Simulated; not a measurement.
# Calculated records

```cif
data_bazn
_symmetry_space_group_name_H-M 'Pm-3m'
_symmetry_Int_Tables_number 221
_cell_length_a 3.9907
_cell_length_b 3.9907
_cell_length_c 3.9907
_cell_angle_alpha 90.000
_cell_angle_beta 90.000
_cell_angle_gamma 90.000
_cell_volume 63.55
loop_
_atom_site_label
_atom_site_type_symbol
_atom_site_symmetry_multiplicity
_atom_site_Wyckoff_symbol
_atom_site_fract_x
_atom_site_fract_y
_atom_site_fract_z
_atom_site_occupancy
Ba1 Ba 1 a 0.00000 0.00000 0.00000 1
Zn1 Zn 1 b 0.50000 0.50000 0.50000 1
_calc_subject 'Lattice dynamics of BaZn (Pm-3m)'
_calc_method 'DFT PBEsol, scalar-relativistic, plane waves, PAW; PAW set soft_1'
_calc_program 'unnamed code'
_calc_settings_of_one_run 'cutoff 420 eV, 12×12×12 k-mesh, 4×4×4 q-mesh, Methfessel-Paxton occupations, smearing width 0.2 eV, PAW set soft 1'
_calc_cost '2 runs, 7.9 min in all on 4 threads of Arm Neoverse V2, shared host (the runs of this entry)'
_calc_notes 'The program’s warnings: eigensolver not converged. With no gap, or one that is small against the smearing, the frequencies hang on the k mesh and the smearing, most of all near Kohn anomalies. Spin-orbit coupling is left out, which can matter for the heavy elements here. The PAW files were made for PBE and serve the other functionals too. A phonon run warned that its eigensolver left some bands unconverged in a pass. These are harmonic frequencies at zero temperature: anharmonic shifts, linewidths and thermal expansion are left out.'
_calc_space_group_within_0p01_a 'Pm-3m'
_calc_volume_per_atom '31.8 Å³'
_calc_electronic_character 'no gap on this mesh'
_calc_highest_optical_mode_at_the_zone_centre_no_lo_to_term '105 cm⁻¹'
_calc_lowest_optical_zone_centre_mode '105 cm⁻¹'
_calc_lowest_mode_on_the_q_mesh_acoustic_modes_at_gamma_apart '36.0 cm⁻¹'
_calc_highest_frequency_on_the_path_or_at_a_solved_wavevector '105 cm⁻¹'
_calc_zero_point_energy_per_atom '13.3 meV'
_calc_heat_capacity_at_300_k '24.7 J/(mol atoms K)'
_calc_vibrational_entropy_at_300_k '53.0 J/(mol atoms K)'
_calc_debye_temperature_second_moment '138 K'
_calc_imaginary_modes_on_the_4x4x4_q_mesh 'none'
```

[Logs are printed without paths, hosts, clocks, repeated set-up lines and the standing remarks that a program may print on its own settings, such as how far it seeks lower states.]

[Hosts, paths, dates, database ids (printed as entryN), source tags and the programs' standing remarks are cut or masked in the printed files.]
